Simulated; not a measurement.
# NaCrO2 (R-3m): cost and accuracy of phonon frequencies, part 2 of 3

Aim: how much do the phonons of NaCrO2 (R-3m) hang on the functional and the potentials, and what does each cost?

DFT PBEsol, scalar-relativistic, plane waves, PAW; PAW set soft_1 (the session's first sound run).

So far. Step 7 (The orders compared): The start carried on is the antiferromagnetic, q = (0, 0, 0.5) one. Step 9 (Relaxing to small forces for the phonons): The largest force component left is 0.15 meV/Å and the pressure is -0.001 GPa, within the tolerances set. The cell now holds 9.97 Å³/atom. Within 0.01 Å the structure now has space group C2/m, not the R-3m of the start.

### Step 10. Phonons at this level, level PBEsol, PAW; PAW set soft 1

Phonons at the base level, against which the other rungs are read.

Input file input.yaml:

```yaml
crystal:
  lattice:
    - [2.9785473711, 0.0, 0.0]
    - [0.0, 5.0385455574, -0.0257337141]
    - [1.4892736855, 0.8136522385, 5.3097666539]
  atoms:
    - { symbol: Na, position: [0.25, 0.75, 0.5] }
    - { symbol: Na, position: [0.75, 0.25, 0.5] }
    - { symbol: Cr, position: [0.0, 0.0, 0.0], spin: 2.52 }
    - { symbol: Cr, position: [0.5, 0.5, 0.0], spin: -2.52 }
    - { symbol: O, position: [0.5993802497, 0.8683058011, 0.8012395005] }
    - { symbol: O, position: [0.0993802497, 0.3683058011, 0.8012395005] }
    - { symbol: O, position: [0.9006197503, 0.6316941989, 0.1987604995] }
    - { symbol: O, position: [0.4006197503, 0.1316941989, 0.1987604995] }
kpoints:
  mp_grid: { grid: [8, 6, 8] }
hamiltonian:
  xc: pbesol
  pseudopotentials: { kind: paw, paw: { folder: soft_1 }, xc_functional: pbe }
scf:
  occupations: { method: gaussian, width: 0.02 }
output:
  eigenvalues: true
  populations: true
magnetization:
  spin_polarized: true
phonons:
  method: dfpt
  dielectric: true
  rigid_motions: translations
  raman: true
```

Command:

```sh
$ dft run input.yaml --threads 8 --pin off --max-ram 16384MiB --backend cpu --events-out ev --progress --plain --runs-dir out
```

Run time: 31 min. Hardware: 8 threads of Intel Xeon at 2.70GHz, shared host; peak memory 6.8 GiB.

This step gave:

- site moments: 8.30e-16, -8.30e-16, 2.289, -2.289, 0.008762, -0.008762, -0.008762, 0.008762 μB
- sum-rule residual before enforcement: 6.22e-5 eV/Å²
- miss of the charge sum rule: 0.004349 e
- estimated error of the dielectric tensor: 0.02598
- estimated error of the Born charges: 0.01768 e
- highest optical mode at the zone centre (no LO-TO term): 554.4 cm⁻¹
- lowest optical zone-centre mode: 187.5 cm⁻¹
- mean high-frequency dielectric constant: 5.276
- largest Born charge (third of the trace): 2.746 e
- mean static dielectric constant: 10.17
- top of the zone-centre spectrum with the field: 624.6 cm⁻¹

Without the LO-TO term. Patterns of degenerate modes are one choice out of their space. Modes at Γ, with each element's share of the kinetic energy:

```
mode  frequency (cm⁻¹)  Na %  Cr %  O %
   1               0.0    21    49   30
   2               0.0    21    49   30
   3               0.0    21    49   30
   4             187.5    77    20    3
   5             192.0    77    19    3
   6             192.2     0    81   19
   7             192.5    98     0    2
   8             228.4     0    69   31
   9             239.9    99     0    1
  10             279.2     0    95    5
  11             295.0    99     0    1
  12             304.5    78    11   11
  13             434.1     0     0  100
  14             434.4     0    19   81
  15             434.8     2     0   98
  16             442.0     1    32   67
  17             444.8     0     0  100
  18             448.8     1    33   66
  19             449.3     1     0   99
  20             459.7     0     3   97
  21             490.0     0    33   67
  22             549.3     1     0   99
  23             551.0     0    40   60
  24             554.4     0     0  100
```

Displacements in mode 4 (187.5 cm⁻¹), the largest set to 1:
```
Na1  1.00  0.00  0.00
Na2  1.00  0.00  0.00
Cr3 -0.33  0.00  0.00
Cr4 -0.34  0.00  0.00
O5  -0.17  0.00  0.00
O6  -0.17  0.00  0.00
O7  -0.17  0.00  0.00
O8  -0.17  0.00  0.00
```

Displacements in mode 16 (442.0 cm⁻¹), the largest set to 1:
```
Na1 -0.17  0.00  0.00
Na2 -0.17  0.00  0.00
Cr3 -0.54  0.00  0.00
Cr4 -0.54  0.00  0.00
O5   1.00  0.00  0.00
O6   1.00  0.00  0.00
O7   1.00  0.00  0.00
O8   1.00  0.00  0.00
```

Optical modes at the zone centre, without and with the macroscopic field of the longitudinal modes; each column is sorted by frequency, so a row need not hold one and the same mode. Modes with and without the field, by row:

```
rank among optical modes  no field (cm⁻¹)  q along (1, 0, 0) (cm⁻¹)  q along (0, 1, 0) (cm⁻¹)  q along (0, 0, 1) (cm⁻¹)
                       1            187.5                     190.1                     187.5                     187.5
                       2              192                       192                     192.2                       192
                       3            192.2                     192.2                     192.5                     192.2
                       4            192.5                     192.5                     194.7                     192.5
                       5            228.4                     228.4                     228.4                     228.4
                       6            239.9                     239.9                     239.9                     239.9
                       7            279.2                     279.2                     279.2                     279.2
                       8              295                       295                       295                       295
                       9            304.5                     304.5                     304.6                     358.6
                      10            434.1                     434.1                     434.1                     434.1
                      11            434.4                     434.4                     434.4                     434.4
                      12            434.8                     434.8                     434.8                     434.8
                      13              442                     444.8                       442                       442
                      14            444.8                     448.8                     444.8                     444.8
                      15            448.8                     449.3                     449.3                     449.3
                      16            449.3                     459.7                     459.7                     452.6
                      17            459.7                       490                       490                     459.7
                      18              490                     549.3                     543.9                       490
                      19            549.3                       551                     549.3                     549.3
                      20              551                     554.4                     554.4                     554.4
                      21            554.4                     619.4                     618.6                     624.6
```

High-frequency dielectric tensor:

```
5.97 0.00 0.00
0.00 6.41 0.01
0.00 0.01 3.45
```

Born charge (rows field, columns displacement) (e), principal values of the symmetric part by kind of site:

```
atom  atoms with these values    low  middle   high   mean
 Na1                        2   0.96    0.96   1.51   1.14
 Cr3                        2   1.17    3.53   3.54   2.75
  O5                        4  -2.25   -2.24  -1.34  -1.94
```

In full for O5:

```
-2.25  0.00  0.00
 0.00 -2.24 -0.12
 0.00 -0.03 -1.34
```

Transverse modes. Infrared lines, with heights relative to the strongest:

```
position (cm⁻¹)  lines merged  relative intensity
            188             1                 1.1
            192             3                 1.2
            228             1                 0.0
            240             1                 0.0
            279             1                 0.0
            295             1                 0.0
            304             1                  16
            434             2                 0.0
            435             1                 0.0
            442             1                 100
            445             1                 0.0
            449             2                  97
            460             1                 0.0
            490             1                 0.0
            549             1                 0.0
            551             1                  25
            554             1                 0.0
```

Activity x (w_L - w)^4 (n + 1)/w, 532 nm, 300 K; the tensors are static ones, while 532 nm light lies above the computed direct gap, where resonance would change the heights; modes without the macroscopic field alone. Lines of the Raman spectrum (strongest = 100):

```
position (cm⁻¹)  lines merged  relative intensity
            188             1                 0.0
            192             3                 0.0
            228             1                 0.0
            240             1                 0.0
            279             1                 0.0
            295             1                 0.0
            304             1                 0.0
            434             2                 6.8
            435             1                 0.0
            442             1                 0.0
            445             1                 100
            449             2                 0.0
            460             1                 0.0
            490             1                 0.0
            549             1                 0.0
            551             1                 0.0
            554             1                  96
```

Acoustic zeros apart, the lowest mode solved is real, 188 cm⁻¹.

### Step 11. Relaxation at the next level, U eff Cr: 3.7 eV, level PBEsol+U, PAW; PAW set soft 1

A Hubbard U localises the open shell, which can open a gap and change the screening of the modes. The cell is relaxed at this level first, starting from the base cell; the level goes from PBEsol, PAW; PAW set soft_1 to PBEsol+U, PAW; PAW set soft_1.

This step: DFT PBEsol+U, scalar-relativistic, plane waves, PAW; PAW set soft_1.

input.yaml, as its differences from that of step 10:

```diff
@@ -18,2 +18,5 @@
   xc: pbesol
+  hubbard:
+    sites: [{ species: Cr, l: d, u_eff: 3.7 }]
+    projectors: ortho-atomic
   pseudopotentials: { kind: paw, paw: { folder: soft_1 }, xc_functional: pbe }
@@ -22,2 +25,4 @@
 output:
+  forces: true
+  stress: true
   eigenvalues: true
@@ -26,6 +31,6 @@
   spin_polarized: true
-phonons:
-  method: dfpt
-  dielectric: true
-  rigid_motions: translations
-  raman: true
+relax:
+  adjacent_minimum: "off"
+  f_tol: 0.001
+  max_steps: 60
+  cell: { stress_tol: 0.01 }
```

It took 76 s on 8 threads; peak memory 1.3 GiB.

The steps of the relaxation:

```
step  energy less that of the first step (eV)  largest force component (eV/Å)  pressure (GPa)  volume (Å³)
   1                                   0.0000                          0.1620            4.33        79.75
   2                                  -0.0325                          0.0900            1.85        80.84
   3                                  -0.0355                          0.0051            0.13        81.64
   4                                  -0.0353                          0.0019            0.00        81.73
   5                                  -0.0353                          0.0010           -0.01        81.73
   6                                  -0.0353                          0.0051            0.00        81.73
   7                                  -0.0353                          0.0002            0.00        81.73
  8*                                  -0.0417                          0.0001            0.13        81.73
   9                                  -0.0415                          0.0008            0.00        81.81
  10                                  -0.0415                          0.0047            0.02        81.81
  11                                  -0.0415                          0.0003            0.00        81.81
 12*                                  -0.0417                          0.0003            0.00        81.81
```

Relaxation steps marked * repeat the geometry before them on a plane-wave basis chosen anew for their cell, so energy and pressure can jump there. Relaxation steps 6, 10 were tried and not accepted.

The run keeps the 4 symmetry operations that it works with, so distortions that break them were not tested.

```
     cell as run  before  after  change
           a (Å)   2.979  2.999  +0.7 %
           b (Å)   5.039  5.147  +2.2 %
           c (Å)   5.574  5.571  -0.1 %
           α (°)   81.89  81.36  -0.7 %
           β (°)   74.50  74.39  -0.2 %
volume (Å³/atom)    9.97  10.23  +2.6 %
```

Numbers from this step:

| Item | Value |
| --- | --- |
| absolute magnetization | 6.348 μB |
| site moments | 5.59e-16, -5.59e-16, 2.470, -2.470, -0.008625, 0.008625, 0.008625, -0.008625 μB |
| pressure | 0.001611 GPa |
| gap on the k-mesh | 3.138 eV |
| volume per atom | 10.23 Å³ |
| gap by spin | 3.138, 3.138 eV |
| direct gap on mesh | 3.147 eV |

The volume is 10.23 Å³/atom, +2.6 % against the base level.

The cell grew by 2.6 % in volume. From the first step to the last the energy fell by 0.042 eV, across changes of basis, and the largest move was 0.005 Å (O7 and 3 other atoms alike).

### Step 12. Phonons at this level, level PBEsol+U, PAW; PAW set soft 1, U eff Cr: 3.7 eV

Phonons at this level's own cell.

input.yaml, the sections that differ from step 11:

```yaml
crystal:
  lattice:
    - [2.9989819529, 0.0, 0.0]
    - [0.0, 5.1472256555, -0.0100817281]
    - [1.4994909764, 0.847636162, 5.2978503038]
  atoms:
    - { symbol: Na, position: [0.25, 0.75, 0.5] }
    - { symbol: Na, position: [0.75, 0.25, 0.5] }
    - { symbol: Cr, position: [0.0, 0.0, 0.0], spin: 2.72 }
    - { symbol: Cr, position: [0.5, 0.5, 0.0], spin: -2.72 }
    - { symbol: O, position: [0.599125573, 0.8673067972, 0.8017488541] }
    - { symbol: O, position: [0.099125573, 0.3673067972, 0.8017488541] }
    - { symbol: O, position: [0.900874427, 0.6326932028, 0.1982511459] }
    - { symbol: O, position: [0.400874427, 0.1326932028, 0.1982511459] }
scf:
  occupations: { method: gaussian, width: 0.02 }
  convergence: { dr2_threshold: 1.0e-10 }
output:
  eigenvalues: true
  populations: true
phonons:
  method: dfpt
  dielectric: true
  rigid_motions: translations
# kpoints, hamiltonian, magnetization: as in step 11
# relax: removed
```

The job ended after 9.8 min (8 threads; peak memory 7.9 GiB; 63 min of CPU time).

The highest optical mode at the zone centre (no LO-TO term) is 560.7 cm⁻¹, +6.3 cm⁻¹ against the base run, at a volume +2.6 % from the base. Acoustic zeros apart, the lowest mode solved is real, 185 cm⁻¹.

### Step 13. Relaxation at the next level, level LDA, PAW; PAW set soft 1

LDA is the simplest rung. It overbinds, so a smaller cell is to be expected. The cell is relaxed at this level first, starting from the base cell; the level goes from PBEsol, PAW; PAW set soft_1 to LDA, PAW; PAW set soft_1.

This step: DFT LDA, scalar-relativistic, plane waves, PAW; PAW set soft_1.

Input file input.yaml:

```yaml
crystal:
  lattice:
    - [2.9785473711, 0.0, 0.0]
    - [0.0, 5.0385455574, -0.0257337141]
    - [1.4892736855, 0.8136522385, 5.3097666539]
  atoms:
    - { symbol: Na, position: [0.25, 0.75, 0.5] }
    - { symbol: Na, position: [0.75, 0.25, 0.5] }
    - { symbol: Cr, position: [0.0, 0.0, 0.0], spin: 2.52 }
    - { symbol: Cr, position: [0.5, 0.5, 0.0], spin: -2.52 }
    - { symbol: O, position: [0.5993802497, 0.8683058011, 0.8012395005] }
    - { symbol: O, position: [0.0993802497, 0.3683058011, 0.8012395005] }
    - { symbol: O, position: [0.9006197503, 0.6316941989, 0.1987604995] }
    - { symbol: O, position: [0.4006197503, 0.1316941989, 0.1987604995] }
kpoints:
  mp_grid: { grid: [8, 6, 8] }
hamiltonian:
  xc: lda
  pseudopotentials: { kind: paw, paw: { folder: soft_1 }, xc_functional: pbe }
scf:
  occupations: { method: gaussian, width: 0.02 }
output:
  forces: true
  stress: true
  eigenvalues: true
  populations: true
magnetization:
  spin_polarized: true
relax:
  adjacent_minimum: "off"
  f_tol: 0.001
  max_steps: 60
  cell: { stress_tol: 0.01 }
```

It took 78 s on 8 threads; peak memory 0.95 GiB.

(Part 2 of 3 ends here.)

[Logs are printed without paths, hosts, clocks, repeated set-up lines and the standing remarks that a program may print on its own settings, such as how far it seeks lower states.]

[Hosts, paths, dates, database ids (printed as entryN), source tags and the programs' standing remarks are cut or masked in the printed files.]
